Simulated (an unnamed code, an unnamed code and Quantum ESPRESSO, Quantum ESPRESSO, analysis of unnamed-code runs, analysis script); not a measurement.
# V_O in Li2O (Fm-3m): one cell, two programs (unnamed code and Quantum ESPRESSO)

Aim: the levels of V_O in Li2O (Fm-3m) from two independent programs, on the same model: a cell of 81 host atoms with 1 O taken out. One script applies the same correction to both.

Calculated with the unnamed code and Quantum ESPRESSO; two programs on one cell.

## 1. The structure

The cell holds 80 atoms: 54 Li and 26 O. Cell: a = 9.719 Å, b = 9.719 Å, c = 9.719 Å, α = 60.0°, β = 60.0°, γ = 60.0°. It derives from Li2O (space group Fm-3m). Nearest the centre at fractional (0.667, 0.333, 0.667): Li31 at 1.98 Å, Li44 at 1.98 Å, Li68 at 1.98 Å, Li34 at 1.98 Å, Li62 at 1.98 Å, Li58 at 1.98 Å, Li40 at 1.98 Å, Li71 at 1.98 Å.

Coordinates:

```xyz
80
Lattice="0.0000 6.8726 6.8726 6.8726 0.0000 6.8726 6.8726 6.8726 0.0000" Properties=species:S:1:pos:R:3 pbc="T T T"
Li    3.4363    3.4363    3.4363
Li    1.1454    1.1454    1.1454
O     0.0000    0.0000    0.0000
Li    5.7272    5.7272    3.4363
Li    3.4363    3.4363    1.1454
O     2.2909    2.2909    0.0000
Li    8.0180    8.0180    3.4363
Li    5.7272    5.7272    1.1454
O     4.5817    4.5817    0.0000
Li    5.7272    3.4363    5.7272
Li    3.4363    1.1454    3.4363
O     2.2909    0.0000    2.2909
Li    8.0180    5.7272    5.7272
Li    5.7272    3.4363    3.4363
O     4.5817    2.2909    2.2909
Li   10.3089    8.0180    5.7272
Li    8.0180    5.7272    3.4363
O     6.8726    4.5817    2.2909
Li    8.0180    3.4363    8.0180
Li    5.7272    1.1454    5.7272
O     4.5817    0.0000    4.5817
Li   10.3089    5.7272    8.0180
Li    8.0180    3.4363    5.7272
O     6.8726    2.2909    4.5817
Li   12.5997    8.0180    8.0180
Li   10.3089    5.7272    5.7272
O     9.1634    4.5817    4.5817
Li    3.4363    5.7272    5.7272
Li    1.1454    3.4363    3.4363
O     0.0000    2.2909    2.2909
Li    5.7272    8.0180    5.7272
Li    3.4363    5.7272    3.4363
O     2.2909    4.5817    2.2909
Li    8.0180   10.3089    5.7272
Li    5.7272    8.0180    3.4363
O     4.5817    6.8726    2.2909
Li    5.7272    5.7272    8.0180
Li    3.4363    3.4363    5.7272
O     2.2909    2.2909    4.5817
Li    8.0180    8.0180    8.0180
Li    5.7272    5.7272    5.7272
O     4.5817    4.5817    4.5817
Li   10.3089   10.3089    8.0180
Li    8.0180    8.0180    5.7272
O     6.8726    6.8726    4.5817
Li    8.0180    5.7272   10.3089
Li    5.7272    3.4363    8.0180
O     4.5817    2.2909    6.8726
Li   10.3089    8.0180   10.3089
Li    8.0180    5.7272    8.0180
O     6.8726    4.5817    6.8726
Li   12.5997   10.3089   10.3089
Li   10.3089    8.0180    8.0180
O     9.1634    6.8726    6.8726
Li    3.4363    8.0180    8.0180
Li    1.1454    5.7272    5.7272
O     0.0000    4.5817    4.5817
Li    5.7272   10.3089    8.0180
Li    3.4363    8.0180    5.7272
O     2.2909    6.8726    4.5817
Li    8.0180   12.5997    8.0180
Li    5.7272   10.3089    5.7272
O     4.5817    9.1634    4.5817
Li    5.7272    8.0180   10.3089
Li    3.4363    5.7272    8.0180
O     2.2909    4.5817    6.8726
Li    8.0180   10.3089   10.3089
Li    5.7272    8.0180    8.0180
O     4.5817    6.8726    6.8726
Li   10.3089   12.5997   10.3089
Li    8.0180   10.3089    8.0180
Li    8.0180    8.0180   12.5997
Li    5.7272    5.7272   10.3089
O     4.5817    4.5817    9.1634
Li   10.3089   10.3089   12.5997
Li    8.0180    8.0180   10.3089
O     6.8726    6.8726    9.1634
Li   12.5997   12.5997   12.5997
Li   10.3089   10.3089   10.3089
O     9.1634    9.1634    9.1634
```

Known beforehand: the electronic dielectric constant, 2.94, and the static one, 7.43, from a response run on this crystal (DFPT, PBEsol, ph.x of Quantum ESPRESSO) at that run's own cell.

The cell's shortest repeat is 9.7 Å.

## 2. The unnamed code: the charge states

Each charge needs its own total energy at its own relaxed structure. The first state starts from small random displacements of the atoms near the defect, and the others from the structure of a charge already relaxed. A uniform background keeps charged cells neutral.

Method: plane-wave PAW DFT, PBEsol. One state in full; the table below says how the others differ.

input.yaml

```yaml
crystal:
  lattice:
    - [0.0, 6.8725859232, 6.8725859232]
    - [6.8725859232, 0.0, 6.8725859232]
    - [6.8725859232, 6.8725859232, 0.0]
  atoms:
    - { symbol: Li, position: [0.25, 0.25, 0.25] }
    - { symbol: Li, position: [0.0833333333, 0.0833333333, 0.0833333333] }
[... 28 atom lines left out ...]
    - { symbol: Li, position: [0.581081264, 0.2507230988, 0.5889023042] }
[... 2 atom lines left out ...]
    - { symbol: Li, position: [0.5837239652, 0.2554778749, 0.9153982967] }
[... 5 atom lines left out ...]
    - { symbol: Li, position: [0.5799018582, 0.5795164591, 0.5873555612] }
[... 3 atom lines left out ...]
    - { symbol: Li, position: [0.4182070366, 0.4214438477, 0.748813508] }
    - { symbol: O, position: [0.3394774436, 0.3322481299, 0.6649136475] }
[... 12 atom lines left out ...]
    - { symbol: Li, position: [0.9115721508, 0.2496400089, 0.5836141385] }
[... 3 atom lines left out ...]
    - { symbol: Li, position: [0.74412924, 0.0844598424, 0.7540956282] }
    - { symbol: O, position: [0.6662095032, 0.0020256127, 0.6707500701] }
[... 2 atom lines left out ...]
    - { symbol: O, position: [0.6642214522, 0.3367671982, -0.004657888] }
[... 1 atom line left out ...]
    - { symbol: Li, position: [0.7469679171, 0.422763129, 0.4141664542] }
[... 2 atom lines left out ...]
    - { symbol: Li, position: [0.7481135813, 0.4165285681, 0.7558755263] }
[... 8 atom lines left out ...]
    - { symbol: O, position: [0.6626355181, 0.6645504011, 0.6671610679] }
total_charge: 2
basis:
  ecutwfc: 420
  xc_grid: 2
hamiltonian:
  xc: pbesol
  pseudopotentials: { kind: paw, paw: { folder: soft_1 }, xc_functional: pbe }
kpoints:
  mp_grid: { grid: [1, 1, 1], shift: [0.25, 0.25, 0.25] }
scf:
  occupations: { method: fixed }
  max_iter: 100
output:
  forces: true
  eigenvalues: unsolved
  write_density: true
  write_potential: true
  volumetric_format: npy
relax:
  f_tol: 0.02
  max_steps: 70
```

On the command line:

```sh
> dft run input.yaml --threads 4 --pin off --max-ram 16015MiB --backend cpu --events-out ev --progress --plain --runs-dir out
```

Numbers of over 12 decimals in the logs are rounded to 6 here.

Log:

```text
[... repeated set-up lines and file paths are left out, and long positions are rounded to six places ...]
settings of this run that can trade accuracy for cost: output.eigenvalues: unsolved. Do not mix this run's numbers with those of runs without the same settings; the input reference describes each key
The last accepted step is kept in <dir> (removed where the run ends without a failure and the disk answers)
Engine: dft, x86_64-unknown-linux-gnu
Pseudopotentials: kind: paw
Pseudopotential: Li, paw, valence charge 3, recommended cutoff 420 eV (normal), soft_1/Li.paw
Pseudopotential: O, paw, valence charge 6, recommended cutoff 420 eV (normal), soft_1/O.paw
Functional definition: PBEsol
  exchange = pbesol_x
  correlation = pbesol_c
Crystal: 80 atoms, lattice volume = 649.218 Å³
Basis set: ecut = 420 eV, 12627 PW (Γ), exchange–correlation on 144×144×144 points (8 copies of the dense FFT grid, shifted against one another)
[...]
- { symbol: Li, position: [0.084842, 0.079592, 0.084800] }
[...]
- { symbol: Li, position: [0.569861, 0.236613, 0.569865] }
[...]
- { symbol: Li, position: [0.569847, 0.236634, 0.956956] }
[...]
- { symbol: Li, position: [0.569909, 0.623558, 0.569905] }
[...]
- { symbol: Li, position: [0.376098, 0.430486, 0.763795] }
    - { symbol: O, position: [0.335310, 0.333429, 0.666711] }
[...]
- { symbol: Li, position: [0.956843, 0.236664, 0.569897] }
    [... 3 atoms left out ...]
    - { symbol: Li, position: [0.763675, 0.042914, 0.763785] }
    [... 3 atoms left out ...]
    - { symbol: O, position: [0.666780, 0.333526, -0.001788] }
    [... 1 atom left out ...]
    - { symbol: Li, position: [0.763765, 0.430492, 0.376081] }
    [... 2 atoms left out ...]
    - { symbol: Li, position: [0.763791, 0.430504, 0.763829] }
    [... 9 atoms left out ...]
settings of this run that can trade accuracy for cost: output.eigenvalues: unsolved. Do not mix this run's numbers with those of runs without the same settings; the input reference describes each key
[key lines of the parts left out:]
SCF converged after 7 iterations
Free energy (F): -25632.217913 eV
Fermi energy:    2.811629 eV
```

It took 21 s on 4 threads of Intel Xeon Platinum 8488C (Sapphire Rapids), shared host; peak memory 1.1 GiB; 73 s of CPU time.

The runs, on 4 threads of Intel Xeon Platinum 8488C (Sapphire Rapids), shared host:

```
charge  moment held (μB)                k-points  occupations    outcome  force calls  largest force component (eV/Å)  time
    +2           no spin  one point at (¼, ¼, ¼)        fixed  converged            5                           0.011  21 s
     0           no spin  one point at (¼, ¼, ¼)        fixed  converged            4                          0.0071  16 s
    −1                 1  one point at (¼, ¼, ¼)        fixed  converged            5                          0.0075  43 s
    +1                 1  one point at (¼, ¼, ¼)        fixed  converged            4                           0.012  32 s
```

## 3. Quantum ESPRESSO: the charge states

Each charge needs its own total energy at its own relaxed structure. Quantum ESPRESSO starts from the structures that the unnamed code relaxed in the same cell. A uniform background keeps charged cells neutral.

Method: Quantum ESPRESSO plane-wave DFT, PBEsol, GBRV 1.5 PBEsol potentials. One state in full; the table below says how the others differ.

pw.in

```
&CONTROL
  calculation = 'relax'
  prefix = 'pwscf'
  outdir = './tmp'
  pseudo_dir = './pseudo'
  tprnfor = .true.
  disk_io = 'low'
  nstep = 70
  forc_conv_thr = 0.00078
  etot_conv_thr = 0.0001
/
&SYSTEM
  ibrav = 0
  nat = 80
  ntyp = 2
  ecutwfc = 40
  ecutrho = 324
  nbnd = 162
  occupations = 'fixed'
  tot_charge = 2
  nosym = .true.
/
&ELECTRONS
  conv_thr = 8d-08
  electron_maxstep = 100
  mixing_beta = 0.5
/
&IONS
  ion_dynamics = 'bfgs'
/
ATOMIC_SPECIES
Li     6.9400 li_pbesol_v1.4.uspp.F.UPF
O     15.9990 o_pbesol_v1.2.uspp.F.UPF
CELL_PARAMETERS angstrom
   0.0000000000    6.8725859232    6.8725859232
   6.8725859232    0.0000000000    6.8725859232
   6.8725859232    6.8725859232    0.0000000000
ATOMIC_POSITIONS crystal
Li     0.2506480288    0.2493623504    0.2506145258
Li     0.0848417693    0.0795921427    0.0847995359
[... 6 atom lines left out ...]
O     -0.0017585639    0.0019872406    0.6667689005
[... 21 atom lines left out ...]
Li     0.5698612468    0.2366126129    0.5698647490
[... 2 atom lines left out ...]
Li     0.5698468891    0.2366337116    0.9569560621
[... 5 atom lines left out ...]
Li     0.5699091364    0.6235578631    0.5699052683
[... 3 atom lines left out ...]
Li     0.3760975081    0.4304862192    0.7637948144
O      0.3353100379    0.3334285296    0.6667109936
[... 12 atom lines left out ...]
Li     0.9568432419    0.2366640835    0.5698965266
[... 3 atom lines left out ...]
Li     0.7636754393    0.0429140683    0.7637846210
O      0.6666887111    0.0020368171    0.6667072954
[... 4 atom lines left out ...]
Li     0.7637648094    0.4304919135    0.3760805035
O      0.6666776691    0.3334474903    0.3353140752
[... 1 atom line left out ...]
Li     0.7637911079    0.4305043097    0.7638289125
[... 8 atom lines left out ...]
O      0.6667872173    0.6649028892    0.6667959101
K_POINTS crystal
1
0.25 0.25 0.25 1.0
```

pp_potential.in

```
&INPUTPP
  prefix = 'pwscf'
  outdir = './tmp'
  filplot = 'potential.dat'
  plot_num = 11
/
&PLOT
  nfile = 1
  filepp(1) = 'potential.dat'
  iflag = 3
  output_format = 6
  fileout = 'potential.cube'
/
```

On the command line:

```sh
> OMP_NUM_THREADS=1 mpirun -n 4 pw.x -in pw.in > pw.out
> OMP_NUM_THREADS=1 mpirun -n 4 pp.x -in pp_potential.in > pp_potential.out
```

Log:

```text
[shortened: banners, details of potentials and solvers, and blank lines are left out]
     one sub-group per band group will be used
     scalapack distributed-memory algorithm (size of sub-group:  2*  2 procs)
     bravais-lattice index     =            0
     lattice parameter (alat)  =      18.3668  a.u.
     unit-cell volume          =    4381.1400 (a.u.)^3
     number of atoms/cell      =           80
     number of atomic types    =            2
     number of electrons       =       316.00
     number of Kohn-Sham states=          162
     kinetic-energy cutoff     =      40.0000  Ry
     charge density cutoff     =     324.0000  Ry
     scf convergence threshold =      8.0E-08
     mixing beta               =       0.5000
     number of iterations used =            8  plain     mixing
     energy convergence thresh.=      1.0E-04
     force convergence thresh. =      7.8E-04
     Exchange-correlation= SLA  PW   PSX  PSC
                           (   1   4  10   8   0   0   0)
[...]
total energy              =   -1621.47235264 Ry
     estimated scf accuracy    <       0.00000077 Ry
     iteration # 11     ecut=    40.00 Ry     beta= 0.50
[...]
k = 0.1768 0.1768 0.1768 ( 18717 PWs)   bands (ev):
   -39.6410 -39.6204 -39.6188 -39.6180 -39.6001 -39.5984 -39.5976 -39.5799
[...]
highest occupied, lowest unoccupied level (ev):     2.7166    5.4140
!    total energy              =   -1621.47235285 Ry
     estimated scf accuracy    <       0.00000001 Ry
[...]
convergence has been achieved in  11 iterations
     Forces acting on atoms (cartesian axes, Ry/au):
     atom    1 type  1   force =     0.00000713    0.00016831   -0.00002102
[...]
Total force =     0.001891     Total SCF correction =     0.000144
[...]
bfgs converged in   1 scf cycles and   0 bfgs steps
[...]
End of BFGS Geometry Optimization
     Final energy             =   -1621.4723528457 Ry
[...]
ATOMIC_POSITIONS (crystal)
Li               0.2506480288        0.2493623504        0.2506145258
[...]
JOB DONE.
```

The runs, on 4 MPI ranks of Intel Xeon Platinum 8488C (Sapphire Rapids), shared host:

```
charge  moment held (μB)                k-points  occupations    outcome  force calls  largest force component (eV/Å)
    +2           no spin  one point at (¼, ¼, ¼)        fixed  converged            1                           0.012
     0           no spin  one point at (¼, ¼, ¼)        fixed  converged            1                          0.0074
    −1                 1  one point at (¼, ¼, ¼)        fixed  converged            1                          0.0085
    +1                 1  one point at (¼, ¼, ¼)        fixed  converged            1                           0.012
```

## 4. Corrections

A charged cell interacts with its periodic copies and the background. The energy of a point charge, screened by the host's static dielectric constant, removes the leading part. The potential at far atoms (Gaussian weight of 0.7 Å), less the host's and less the model's, gives a shift, which enters times the charge. Each program has its own host run, band edges and elemental references.

unnamed code, by state, in eV:

```
charge  moment (μB)  energy over the host, electrons at the valence top  point-charge term  shift at far sites  its spread  correction
    +2            0                                             560.198              1.294              -0.215       0.090       0.863
     0            0                                             564.843              0.000              -0.142       0.025       0.000
    −1            1                                             570.029              0.323              -0.052       0.031       0.375
    +1            1                                             562.144              0.323              -0.172       0.055       0.151
```

Quantum ESPRESSO, by state, in eV:

```
charge  moment (μB)  energy over the host, electrons at the valence top  point-charge term  shift at far sites  its spread  correction
    +2            0                                             438.405              1.294              -0.209       0.083       0.876
     0            0                                             443.055              0.000              -0.142       0.023       0.000
    −1            1                                             448.257              0.323              -0.055       0.027       0.379
    +1            1                                             440.353              0.323              -0.168       0.050       0.155
```

## 5. Side by side

Gap and levels in eV, each from its own valence top; in brackets without the correction:

```
         program    gap        (+2/+1)         (+1/0)         (0/−1)
         unnamed  4.876  1.234 (1.946)  2.547 (2.699)  5.561 (5.186)
Quantum ESPRESSO  4.891  1.226 (1.948)  2.547 (2.702)  5.580 (5.202)
```

Formation energies in eV, Fermi level at the valence top, the exchanged atoms taken from or given to their elements:

```
charge  unnamed  Quantum ESPRESSO  difference
    +2   2.770             2.832       0.062
    +1   4.004             4.058       0.054
     0   6.551             6.605       0.054
    −1  12.112            12.186       0.074
```

## 6. Summary of results

* difference in the gap: 0.015 eV
* largest difference in a level: 0.019 eV
* largest difference in a formation energy: 0.074 eV

In words: The corrected levels differ by at most 0.019 eV, at (0/−1), the gaps by 0.015 eV and the formation energies by 0.074 eV. The unnamed code gives (+2/+1) at 1.23 and (+1/0) at 2.55 eV above the valence top, in a gap of 4.88 eV (charges −1 to +2 were run). Quantum ESPRESSO gives (+2/+1) at 1.23 and (+1/0) at 2.55 eV above the valence top, in a gap of 4.89 eV (charges −1 to +2 were run). On the first structures the forces under Quantum ESPRESSO met the threshold at once (largest component 0.012 eV/Å), so no atom was moved. The remarks that follow take the numbers of the unnamed code. Of the steps between neighbouring charges, (0/−1) (5.56 eV) lies outside the gap. Where such a step puts a carrier into a host band, it costs more at these k-points than at the band edge (no band-filling term is applied), and its value means little; where the carrier stays bound, the too small gap or a large relaxation puts the step outside. At charge −1 the highest filled level, taken at these k-points, reaches the height of the host's conduction bottom or passes it, so a bound state there is at best a resonance with the band. The potential shift scatters over the far sites; times the charge that is up to 0.18 eV, a measure of how far the corrections hold. Under Li-rich conditions the lowest formation energy of the charges run is negative for Fermi levels from 0.00 to 1.59 eV. The elemental reference is the O2 molecule, taken at 0 K, with no correction of the binding and no zero-point energy. Core time for the states listed: 7.4 min with the unnamed code, the first from displaced ideal sites and the others chained to it, on shared hosts. Agreement tests the programs, not the model: both share the functional (unnamed code's PAW files were made with PBE), the cell, the sampling and the correction. Limits: one k-point off the zone centre stands for the whole zone; the host was not tested for a distortion of lower energy; PBEsol makes the gap too small and tends to spread out bound carriers.

[Logs are printed without paths, hosts, clocks, repeated set-up lines and the standing remarks that a program may print on its own settings, such as how far it seeks lower states.]

[Hosts, paths, dates, database ids (printed as entryN), source tags and the programs' standing remarks are cut or masked in the printed files.]

[Where a table of states has a column of steps, it counts the stored structures, which are thinned; the runs took as many ionic steps or more.]

[For some hosts the program warned that the k-mesh of the response run may be too coarse for force constants and the static dielectric constant; such warnings are not shown here.]

[This study's Quantum ESPRESSO runs used version 7.5.]
